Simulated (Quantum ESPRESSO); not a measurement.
# Angle-resolved view of the (001) face of NaBi (slab Na3Bi2), part 7 of 7

Wanted: the bands by layer, the work function or ionisation potential, and valence spectra of the (001) face of NaBi (slab Na3Bi2). Spin–orbit coupling is left out of the bands unless a step names it.

Quantum ESPRESSO 7.5; DFT, LDA, plane waves, JTH PAW datasets, scalar-relativistic.

So far, work function, upper face (eV): step 7 (planar potential and vacuum level) 2.89.

### Step 9. Bands by layer

The bands are solved at chosen points on the fixed potential, and their plane-wave coefficients give each state's share by layer.

File bands.in:

```
&control
  calculation = 'bands'
  prefix = 'pes'
  outdir = './tmp'
  pseudo_dir = './pp'
  verbosity = 'high'
/
&system
  ibrav = 0
  nat = 5
  ntyp = 2
  ecutwfc = 45.0
  ecutrho = 360.0
  occupations = 'smearing'
  nbnd = 38
  smearing = 'fd'
  degauss = 0.00367
/
&electrons
  conv_thr = 3e-08
  mixing_beta = 0.3
  electron_maxstep = 120
  mixing_mode = 'local-TF'
  diago_full_acc = .true.
/
ATOMIC_SPECIES
Na 22.9898 Na.LDA_PW-JTH.UPF
Bi 208.9804 Bi.LDA_PW-JTH.UPF
CELL_PARAMETERS angstrom
 3.405203480 0.000000000 0.000000000
 0.000000000 3.405203480 0.000000000
 0.000000000 0.000000000 25.734277040
ATOMIC_POSITIONS crystal
Na 0.500000000 0.500000000 0.673840870
Bi 1.000000000 1.000000000 0.590668690
Na 0.500000000 0.500000000 0.500000000
Bi 1.000000000 1.000000000 0.409331310
Na 0.500000000 0.500000000 0.326159130
K_POINTS crystal
48
 0.50000000 0.50000000 0.00000000 1
 0.47500000 0.47500000 0.00000000 1
 0.45000000 0.45000000 0.00000000 1
 0.42500000 0.42500000 0.00000000 1
 0.40000000 0.40000000 0.00000000 1
 0.37500000 0.37500000 0.00000000 1
 ! [... 40 more points ...]
 0.50000000 0.42857143 0.00000000 1
 0.50000000 0.46428571 0.00000000 1
```

On the command line:

```
> OMP_NUM_THREADS=1 mpirun -n 4 pw.x -nk 4 -in bands.in > bands.out
```

Output:

```text
[banner, memory and clock lines left out]
Program PWSCF v.7.5 starts

          URL

     file Na.LDA_PW-JTH.UPF: wavefunction(s)  2S 3S 2P 3P renormalized
     file Bi.LDA_PW-JTH.UPF: wavefunction(s)  6S 0S 6P 0P 5D 0D renormalized

     Atomic positions and unit cell read from directory:
     ./tmp/pes.save/

     Message from routine setup:
     using ibrav=0 with symmetry is DISCOURAGED, use correct ibrav instead

     G-vector sticks info

     bravais-lattice index     =            0
     lattice parameter (alat)  =       6.4349  a.u.
     unit-cell volume          =    2013.6997 (a.u.)^3
     number of atoms/cell      =            5
     number of atomic types    =            2
     number of electrons       =        57.00
     number of Kohn-Sham states=           38
     kinetic-energy cutoff     =      45.0000  Ry
     charge density cutoff     =     360.0000  Ry
     Exchange-correlation= SLA PW NOGX NOGC
                           (   1   4   0   0   0   0   0)

     celldm(1)=   6.434902  celldm(2)=   0.000000  celldm(3)=   0.000000
     celldm(4)=   0.000000  celldm(5)=   0.000000  celldm(6)=   0.000000

     crystal axes: (cart. coord. in units of alat)
               a(1) = (   1.000000   0.000000   0.000000 )
               a(2) = (   0.000000   1.000000   0.000000 )
               a(3) = (   0.000000   0.000000   7.557339 )

     reciprocal axes: (cart. coord. in units 2 pi/alat)
               b(1) = (  1.000000  0.000000  0.000000 )
               b(2) = (  0.000000  1.000000  0.000000 )
               b(3) = (  0.000000  0.000000  0.132322 )

     PseudoPot. # 1 for Na read from file:
     ./pp/Na.LDA_PW-JTH.UPF
     Pseudo is Projector augmented-wave + core cor, Zval =  9.0
     Generated using ATOMPAW code
     Shape of augmentation charge: SINC**2
     Using radial grid of  969 points,  4 beta functions with:
                l(1) =   0
                l(2) =   0
                l(3) =   1
                l(4) =   1
     Q(r) pseudized with 0 coefficients

     PseudoPot. # 2 for Bi read from file:
     ./pp/Bi.LDA_PW-JTH.UPF
     Pseudo is Projector augmented-wave + core cor, Zval = 15.0
     Generated using ATOMPAW code
     Shape of augmentation charge: BESSEL
     Using radial grid of 1131 points,  6 beta functions with:
                l(1) =   0
                l(2) =   0
                l(3) =   1
                l(4) =   1
                l(5) =   2
                l(6) =   2
     Q(r) pseudized with 0 coefficients

     atomic species   valence    mass     pseudopotential
     Na                9.00    22.98980     Na( 1.00)
     Bi               15.00   208.98040     Bi( 1.00)

     16 Sym. Ops., with inversion, found

                                    s                        frac. trans.

      isym =  1     identity

 cryst.   s( 1) = (     1          0          0      )
                  (     0          1          0      )
                  (     0          0          1      )

 cart.    s( 1) = (  1.0000000  0.0000000  0.0000000 )
                  (  0.0000000  1.0000000  0.0000000 )
                  (  0.0000000  0.0000000  1.0000000 )

      isym =  2     180 deg rotation - cart. axis [0,0,1]

 cryst.   s( 2) = (    -1          0          0      )
                  (     0         -1          0      )
                  (     0          0          1      )

 cart.    s( 2) = ( -1.0000000  0.0000000  0.0000000 )
                  (  0.0000000 -1.0000000  0.0000000 )
                  (  0.0000000  0.0000000  1.0000000 )

      isym =  3     180 deg rotation - cart. axis [0,1,0]

 cryst.   s( 3) = (    -1          0          0      )
                  (     0          1          0      )
                  (     0          0         -1      )

 cart.    s( 3) = ( -1.0000000  0.0000000  0.0000000 )
[...]
isym =  4     180 deg rotation - cart. axis [1,0,0]

 cryst.   s( 4) = (     1          0          0      )
[...]
cart.    s( 4) = (  1.0000000  0.0000000  0.0000000 )
[...]
isym =  5     180 deg rotation - cart. axis [1,1,0]

 cryst.   s( 5) = (     0          1          0      )
[...]
cart.    s( 5) = (  0.0000000  1.0000000  0.0000000 )
[...]
isym =  6     180 deg rotation - cart. axis [1,-1,0]

 cryst.   s( 6) = (     0         -1          0      )
[...]
cart.    s( 6) = (  0.0000000 -1.0000000  0.0000000 )
[...]
isym =  7      90 deg rotation - cart. axis [0,0,-1]

 cryst.   s( 7) = (     0         -1          0      )
[...]
cart.    s( 7) = (  0.0000000  1.0000000  0.0000000 )
[...]
isym =  8      90 deg rotation - cart. axis [0,0,1]

 cryst.   s( 8) = (     0          1          0      )
[...]
cart.    s( 8) = (  0.0000000 -1.0000000  0.0000000 )
[...]
isym =  9     inversion

 cryst.   s( 9) = (    -1          0          0      )
[...]
cart.    s( 9) = ( -1.0000000  0.0000000  0.0000000 )
[...]
isym = 10     inv. 180 deg rotation - cart. axis [0,0,1]

 cryst.   s(10) = (     1          0          0      )
[...]
cart.    s(10) = (  1.0000000  0.0000000  0.0000000 )
[...]
k(    6) = (   0.3750000   0.3750000   0.0000000), wk =   0.0416667
        k(    7) = (   0.3500000   0.3500000   0.0000000), wk =   0.0416667
        k(    8) = (   0.3250000   0.3250000   0.0000000), wk =   0.0416667
        k(    9) = (   0.3000000   0.3000000   0.0000000), wk =   0.0416667
        k(   10) = (   0.2750000   0.2750000   0.0000000), wk =   0.0416667
[...]
cryst. coord.
[...]
k(   44) = (   0.5000000   0.3214286   0.0000000), wk =   0.0416667
        k(   45) = (   0.5000000   0.3571429   0.0000000), wk =   0.0416667
        k(   46) = (   0.5000000   0.3928571   0.0000000), wk =   0.0416667
        k(   47) = (   0.5000000   0.4285714   0.0000000), wk =   0.0416667
        k(   48) = (   0.5000000   0.4642857   0.0000000), wk =   0.0416667

     Dense  grid:   232509 G-vectors     FFT dimensions: (  40,  40, 300)

     Smooth grid:    82303 G-vectors     FFT dimensions: (  27,  27, 216)

     Dynamical RAM for                 wfc:       5.95 MB

     Dynamical RAM for     wfc (w. buffer):       5.95 MB

     Dynamical RAM for           str. fact:       7.10 MB

     Dynamical RAM for           local pot:       0.00 MB

     Dynamical RAM for          nlocal pot:       9.40 MB

     Dynamical RAM for                qrad:       3.05 MB

     Dynamical RAM for          rho,v,vnew:      21.63 MB

     Dynamical RAM for           G-vectors:      13.93 MB

     Dynamical RAM for          h,s,v(r/c):       0.26 MB

     Dynamical RAM for          <psi|beta>:       0.03 MB

     Dynamical RAM for                 psi:      11.90 MB

     Dynamical RAM for                hpsi:      11.90 MB

     Dynamical RAM for                spsi:      11.90 MB

     Dynamical RAM for      wfcinit/wfcrot:      11.94 MB

     Dynamical RAM for           addusdens:     170.29 MB

     The potential is recalculated from file :
     ./tmp/pes.save/charge-density

     negative rho (up, down):  1.332E-04 0.000E+00
     Starting wfcs are   60 randomized atomic wfcs
     Checking if some PAW data can be deallocated...
       PAW data deallocated on    1 nodes for type:  1
       PAW data deallocated on    2 nodes for type:  2

     Band Structure Calculation
     Davidson diagonalization with overlap

     Computing kpt #:     1  of    12 on this pool

     Computing kpt #:     2  of    12 on this pool

     Computing kpt #:     3  of    12 on this pool
     c_bands:  1 eigenvalues not converged

     Computing kpt #:     4  of    12 on this pool
     c_bands:  1 eigenvalues not converged

     Computing kpt #:     5  of    12 on this pool

     Computing kpt #:     6  of    12 on this pool

     Computing kpt #:     7  of    12 on this pool

     Computing kpt #:     8  of    12 on this pool

     Computing kpt #:     9  of    12 on this pool

     Computing kpt #:    10  of    12 on this pool

     Computing kpt #:    11  of    12 on this pool

     Computing kpt #:    12  of    12 on this pool

     ethr =  5.26E-11,  avg # of iterations = 78.4

     End of band structure calculation

          k = 0.5000 0.5000 0.0000 ( 10316 PWs)   bands (ev):

   -50.8538 -50.8538 -50.2996 -23.3770 -23.3770 -23.3768 -23.3768 -23.3662
   -23.3661 -22.8369 -22.8369 -22.7965 -20.8580 -20.8557 -20.7431 -20.7431
   -20.7420 -20.7420 -20.6413 -20.6413 -20.6272 -20.6238  -7.4098  -7.3290
    -1.0804  -1.0804  -0.9456  -0.9456   1.5064   2.4142   4.0220   4.3633
     5.1938   5.1938   5.8026   5.8026   6.7742   6.9875

          k = 0.4750 0.4750 0.0000 ( 10314 PWs)   bands (ev):

   -50.8538 -50.8538 -50.2996 -23.3767 -23.3766 -23.3766 -23.3766 -23.3662
   -23.3662 -22.8367 -22.8366 -22.7965 -20.8572 -20.8549 -20.7427 -20.7427
   -20.7417 -20.7417 -20.6432 -20.6432 -20.6279 -20.6244  -7.4382  -7.3576
    -1.0662  -1.0608  -0.9286  -0.9257   1.4642   2.3721   4.0834   4.4215
     5.1633   5.2069   5.7264   5.8165   6.4406   7.0023

          k = 0.4500 0.4500 0.0000 ( 10318 PWs)   bands (ev):

   -50.8539 -50.8539 -50.2997 -23.3759 -23.3759 -23.3759 -23.3758 -23.3664
   -23.3664 -22.8359 -22.8358 -22.7968 -20.8547 -20.8525 -20.7417 -20.7417
[...]
5.0754   5.2463   5.5331   5.8581   6.0312   7.0468

          k = 0.4250 0.4250 0.0000 ( 10304 PWs)   bands (ev):

[...]
4.9111   5.2862   5.3119   5.7116   5.9275   7.0713

          k = 0.4000 0.4000 0.0000 ( 10296 PWs)   bands (ev):

[...]
4.9582   5.3237   5.4040   5.5622   6.0247   6.9706

          k = 0.3750 0.3750 0.0000 ( 10280 PWs)   bands (ev):

[...]
5.3955   5.5225   5.6003   5.7793   6.1496   6.9357

          k = 0.3500 0.3500 0.0000 ( 10290 PWs)   bands (ev):

[...]
5.5697   5.6675   6.0524   6.3022   6.3347   6.6651

          k = 0.3250 0.3250 0.0000 ( 10288 PWs)   bands (ev):

[...]
5.6547   5.8392   6.3034   6.4825   6.7164   6.7301

          k = 0.3000 0.3000 0.0000 ( 10284 PWs)   bands (ev):

[...]
5.6157   6.0377   6.1438   6.4089   6.6903   6.8948

          k = 0.2750 0.2750 0.0000 ( 10292 PWs)   bands (ev):

[...]
5.3840   6.0760   6.1204   6.2630   6.6771   6.9253

[...]
k = 0.5000 0.3214 0.0000 ( 10294 PWs)   bands (ev):

[...]
4.9887   5.3262   5.4507   5.7276   5.8957   6.7093

          k = 0.5000 0.3571 0.0000 ( 10298 PWs)   bands (ev):

[...]
4.9233   5.2415   5.3177   5.6487   6.1051   6.3229

          k = 0.5000 0.3929 0.0000 ( 10298 PWs)   bands (ev):

[...]
4.8462   5.2797   5.4333   5.7922   6.0698   6.3641

          k = 0.5000 0.4286 0.0000 ( 10300 PWs)   bands (ev):

[...]
-1.2103  -1.0661  -0.8116  -0.6745   1.3459   2.2536   4.2657   4.5932
     4.9311   5.3884   5.5151   5.8418   6.1596   6.6258

          k = 0.5000 0.4643 0.0000 ( 10324 PWs)   bands (ev):

   -50.8538 -50.8538 -50.2996 -23.3770 -23.3770 -23.3763 -23.3763 -23.3662
   -23.3662 -22.8370 -22.8363 -22.7966 -20.8571 -20.8549 -20.7431 -20.7423
   -20.7421 -20.7413 -20.6433 -20.6433 -20.6278 -20.6244  -7.4386  -7.3580
    -1.1142  -1.0120  -0.9769  -0.8766   1.4639   2.3718   4.0844   4.4224
     5.1196   5.2509   5.7188   5.8211   6.4724   6.8560

     XML data file, pseudopotentials, collected wavefunctions

                                        0.00s GPU  (    1084 calls)

     PAW routines
```

It took 79 s on 4 MPI ranks of Intel Xeon Platinum 8488C (Sapphire Rapids), shared host.

A(k,E), total over k along the path and E. Zero: Fermi level.

Values in eV⁻¹, 12 rows by 16 columns, each cell a mean:
```
1.66 1.16 0.91 0.28 1.10 2.72 4.71 3.45 1.71 1.00 1.20 2.01 2.68 2.04 1.32 1.68
0.33 0.21 1.05 0.79 0.61 2.69 1.25 1.64 0.40 0.42 1.80 2.05 2.33 0.97 0.23 0.33
0.98 0.45 0.25 1.31 2.91 1.02 0.29 0.77 1.00 1.34 0.74 0.46 0.39 0.92 0.52 0.98
1.00 1.01 0.53 1.41 2.41 1.30 1.08 1.22 1.80 0.56 0.17 0.19 0.28 1.58 1.11 1.00
0.27 0.88 1.91 2.68 0.57 0.72 0.94 0.86 1.13 0.33 0.69 0.94 1.01 1.28 1.46 0.27
0.78 2.11 3.42 1.41 0.52 0.18 0.17 0.17 0.58 1.46 1.01 0.98 0.90 0.43 1.21 0.89
3.09 1.87 0.44 0.83 0.98 0.89 0.73 0.82 0.99 1.87 0.63 0.22 0.19 0.34 1.43 2.96
0.27 0.18 0.10 0.14 0.68 0.94 0.91 0.93 0.88 0.62 1.25 0.59 1.07 1.58 0.71 0.29
0.08 0.07 0.05 0.05 0.09 0.23 0.44 0.33 0.13 0.09 0.66 1.39 0.91 0.24 0.09 0.08
0.04 0.04 0.03 0.03 0.04 0.05 0.06 0.06 0.04 0.04 0.08 0.12 0.09 0.06 0.04 0.04
0.02 0.02 0.02 0.02 0.02 0.03 0.03 0.03 0.02 0.02 0.03 0.04 0.04 0.03 0.03 0.02
0.02 0.02 0.01 0.01 0.02 0.02 0.02 0.02 0.02 0.02 0.02 0.02 0.02 0.02 0.02 0.02
```
Columns: k along the path (Å⁻¹) from 0 to 3.15; rows upwards: E (eV) from -7.7 to 2.86.

A(k,E), top over k along the path and E. Zero: Fermi level.

Ten even steps from '0' (0.00 eV⁻¹) to '9' (2.09 eV⁻¹), each cell a mean:
```
332310011227975322113445443333
210231001256342210012346431012
000023100262232000034444410000
000002211520003000232222200000
110000236400002112310000210011
011000147310002432100000021110
111100253222222421000000032111
001121541222222310000001223100
000126510001110120011211113100
000276310000000021111111101300
124752121000000013111110000231
886210111100000123210000000268
221000011112221112300000013422
000000001110000110220001232000
000000000011111000033233310000
000000000000000000002321000000
000000000000000000000000000000
000000000000000000000000000000
000000000000000000000000000000
000000000000000000000000000000
000000000000000000000000000000
000000000000000000000000000000
```
Columns: k along the path (Å⁻¹) from 0 to 3.15; rows upwards: E (eV) from -7.7 to 2.86.

A(k,E), middle over k along the path and E. Zero: Fermi level.

Ten even steps from '0' (0.00 eV⁻¹) to '9' (1.11 eV⁻¹), each cell a mean:
```
442200011117974222412334223554
320110000256342210232224232123
000011000262232000033224520000
100001101530003000123333300001
431000125400001101100000210134
223100036200001211000000132322
542310253111111310000000144245
124332541111112210000112345421
001447510000000020023332256100
001398410000000022232234421300
124765331000000015245442100231
886311422210001234531000000268
221000143223333225510000012422
000000014421112441220001232100
000000000245554200033233310000
000000000001110000002321000000
000000000000000000000000000000
000000000000000000000000000000
000000000000000000000000000000
000000000000000000000000000000
000000000000000000000000000000
000000000000000000000000000000
```
Columns: k along the path (Å⁻¹) from 0 to 3.15; rows upwards: E (eV) from -7.7 to 2.86.

Peaks of A(k,E) at the labelled points: for each region the eleven nearest the zero at most, each over 6 % of that point's highest, and the highest may be left out; weight and spread sum the levels within three half widths or 0.3 eV, so near peaks share levels. Peaks of the spectral function, the first 40 of 54 rows:

```csv
point,weight on,E (eV),A (1/eV),weight near the peak,rms spread of levels (eV)
M,total,-2.7,5.738,4,0.067
M,total,-0.18,1.732,1,0
M,total,0.72,1.744,1,0
M,total,2.36,2.159,2,0.171
M,total,2.66,2.218,2,0.171
M,top,-2.7,2.282,1.592,0.067
M,top,-0.18,0.46,0.258,0
M,top,0.72,0.562,0.323,0
M,top,2.36,0.757,0.742,0.17
M,top,2.66,0.844,0.742,0.17
M,middle,-2.72,1.177,0.816,0.067
M,middle,-0.18,0.811,0.483,0
M,middle,0.72,0.62,0.353,0
M,middle,2.34,0.645,0.517,0.166
M,middle,2.64,0.533,0.517,0.166
Γ,total,-4.16,1.679,1,0
Γ,total,-3.22,1.691,1,0
Γ,total,-0.9,1.787,1,0
Γ,total,-0.26,1.802,1,0
Γ,total,1.8,2.085,1,0
Γ,total,2.74,8.124,6,0.11
Γ,top,-4.16,0.45,0.262,0
Γ,top,-3.22,0.61,0.365,0
Γ,top,-0.9,0.743,0.418,0
Γ,top,-0.26,0.769,0.432,0
Γ,top,1.8,0.64,0.302,0
Γ,top,2.74,2.652,1.928,0.103
Γ,middle,-4.16,0.777,0.475,0
Γ,middle,-3.22,0.468,0.271,0
Γ,middle,-0.9,0.28,0.158,0
Γ,middle,-0.26,0.227,0.12,0
Γ,middle,1.8,0.332,0.163,0
Γ,middle,2.74,1.395,0.958,0.076
X,total,-4.38,2.474,2,0.109
X,total,-2.06,1.712,1,0
X,total,-1.18,1.715,1,0
X,total,1.26,1.99,2,0.251
X,total,1.78,2.5,3,0.327
X,total,2,2.508,3,0.349
X,total,2.6,2.384,3,0.357
```

States with weight above 0.08 nearest the zero at M of the zone, within the window kept, -4.5 to 2.9 eV (levels that the program groups as degenerate share a row):

```csv
E (eV),"weight, total","weight, top","weight, middle"
-2.77,2.00,0.78,0.45
-2.64,2.00,0.82,0.37
-0.18,1.00,0.26,0.48
0.72,1.00,0.32,0.35
2.33,1.00,0.34,0.32
2.67,1.00,0.40,0.20
```

States with weight above 0.08 nearest the zero at Γ of the zone, within the window kept, -4.5 to 2.9 eV (levels that the program groups as degenerate share a row):

```csv
E (eV),"weight, total","weight, top","weight, middle"
-4.17,1.00,0.26,0.47
-3.21,1.00,0.36,0.27
-0.90,1.00,0.42,0.16
-0.25,1.00,0.43,0.12
1.79,1.00,0.30,0.16
2.48,1.00,0.26,0.04
2.69,2.00,0.78,0.44
2.78,1.00,0.09,0.09
2.80,2.00,0.81,0.38
```

States with weight above 0.08 nearest the zero at X of the zone, within the window kept, -4.5 to 2.9 eV (levels that the program groups as degenerate share a row):

```csv
E (eV),"weight, total","weight, top","weight, middle"
-4.50,1.00,0.38,0.24
-4.28,1.00,0.41,0.18
-2.06,1.00,0.26,0.48
-1.18,1.00,0.34,0.33
1.24,1.00,0.33,0.33
1.74,1.00,0.46,0.07
2.03,1.00,0.42,0.16
2.58,1.00,0.45,0.09
2.89,1.00,0.33,0.33
```

### Step 10. Summary of results

```
work function : 2.89 eV
```

What this shows: The Fermi level of the (001) face of NaBi (slab Na3Bi2) lies 2.89 eV below the vacuum. No level with weight over 0.3 between −3.0 and 2.9 eV at the labelled points has over 36 % of its weight in the top region and under 6 % in the middle, the test used here for a surface state; levels near these limits can still be surface states of a thicker slab. At 21.2 eV the valence spectrum has its highest listed peaks within 10.8 eV at 0.2 eV (Bi 6p), 0.7 eV (Bi 6p), 1.5 eV (Bi 6p) and 2.8 eV (Bi 6p). At 1486.7 eV the valence spectrum has its highest listed peaks within 13 eV at 0.2 eV (Bi 6p), 0.7 eV (Bi 6p), 1.5 eV (Bi 6p), 2.8 eV (Bi 6p) and 10.6 eV (Bi 6s), and the deeper Bi 5d line at 22.5 eV is higher still (without the spin–orbit splitting that a measurement shows). The shell named is the one with most of the intensity, cross sections included, not always the one with most states there. The structure comes from a computed Materials Project entry, not from a measurement. Semilocal functionals put filled localised shells such as Bi 5d too near the top of the filled states. Small or evenly spaced maxima in the DOS and spectra can be ripples of the k-mesh or the slab's few quantum-well levels. Spin–orbit coupling is left out, which matters for the heavy atoms here. The slab's own atoms span 8.9 Å, so bulk bands appear as a few quantum-well levels, and states of the two faces can mix.

[Logs are printed without paths, hosts, clocks, repeated set-up lines and the standing remarks that a program may print on its own settings, such as how far it seeks lower states.]

[Hosts, paths, dates, database ids (printed as entryN), source tags and the programs' standing remarks are cut or masked in the printed files.]

[Maps of the electrostatic potential energy from the unnamed code leave out the sawtooth potential of an applied field or a dipole correction, so their vacuum need not be flat; work functions include it.]
